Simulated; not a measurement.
# AlCu, mode at q = (0, -0.5, -0.5) of 49.2i cm⁻¹, pattern of space group no. 51: energy from the parent against largest atomic shift, fitted and tested on a withheld row

System: AlCu, mode at q = (0, -0.5, -0.5) of 49.2i cm⁻¹, pattern of space group no. 51, 2 Al and 2 Cu in the cell. Cell as run: a = 2.955, b = 4.179, c = 4.179 Å, angles 90.0, 90.0, 90.0°, 4 atoms. From the study “AlCu (Pm-3m): a soft mode frozen in”.

Method: DFT PBEsol, scalar-relativistic, plane waves, PAW. Settings shared by all rows: cutoff 420 eV, Methfessel-Paxton occupations, smearing width 0.15 eV. Each path keeps the symmetry of its pattern, so a lower phase may lie along a pattern not tried. A phonon run warned that its eigensolver left some bands unconverged in a pass.

Computed values, one withheld:

```
largest atomic shift (Å)  energy from the parent (meV/atom)
                       0                               0.00
                    0.04                              -0.31
                    0.08                              -1.32
                    0.14                                  ?
                    0.22                              -1.43
                    0.32                              16.94
```

Q: Fit the rows given and predict the energy from the parent at largest atomic shift = 0.14 Å.

**Law.** Measured from the parent, where it is zero, the energy is expanded in even powers of the amplitude, as for a mode whose two signs are alike. In symbols, E = c2 u² + c4 u⁴ + c6 u⁶, with energy from the parent in meV/atom.

**Fit.** Least squares on 4 rows gives c2 = -232.277, c4 = 4461.57 and c6 = -5641.77.

```
largest atomic shift (Å)  computed     fit  computed − fit
                    0.04     -0.31  -0.360           0.050
                    0.08     -1.32  -1.305          -0.015
                    0.22     -1.43  -1.430           0.000
                    0.32     16.94  16.940           0.000
```

The quadratic term is negative, so the parent is unstable along this mode; the fit's minimum lies at u = 0.166 Å, 3.13 meV/atom down.

**Prediction.** At largest atomic shift = 0.14 Å the law predicts -2.881 meV/atom. The computed value is -3.04 meV/atom, 0.159 below the prediction. The row lies between fitted rows, so this is an interpolation.

Measured cost of this study's runs, whether or not they are used above (PBEsol, AlCu, cutoff 420 eV), all on 4 threads of Intel Xeon 6975P-C (Granite Rapids), shared host:

| run | atoms | k-mesh | q-mesh | runs | wall time |
| --- | --- | --- | --- | --- | --- |
| SCF | 2 | 6×6×6 | – | 1 | 0.33 s |
| cell relaxation | 2 | 12×12×12 | – | 2 | 2.2 to 3.2 s each |
| DFPT phonons | 2 | 12×12×12 | 4×4×4 | 1 | 4.5 min |
| SCF | 4 | 14×10×10 | – | 6 | 5.2 to 8.9 s each |

[Logs are printed without paths, hosts, clocks, repeated set-up lines and the standing remarks that a program may print on its own settings, such as how far it seeks lower states.]

[Hosts, paths, dates, database ids (printed as entryN), source tags and the programs' standing remarks are cut or masked in the printed files.]
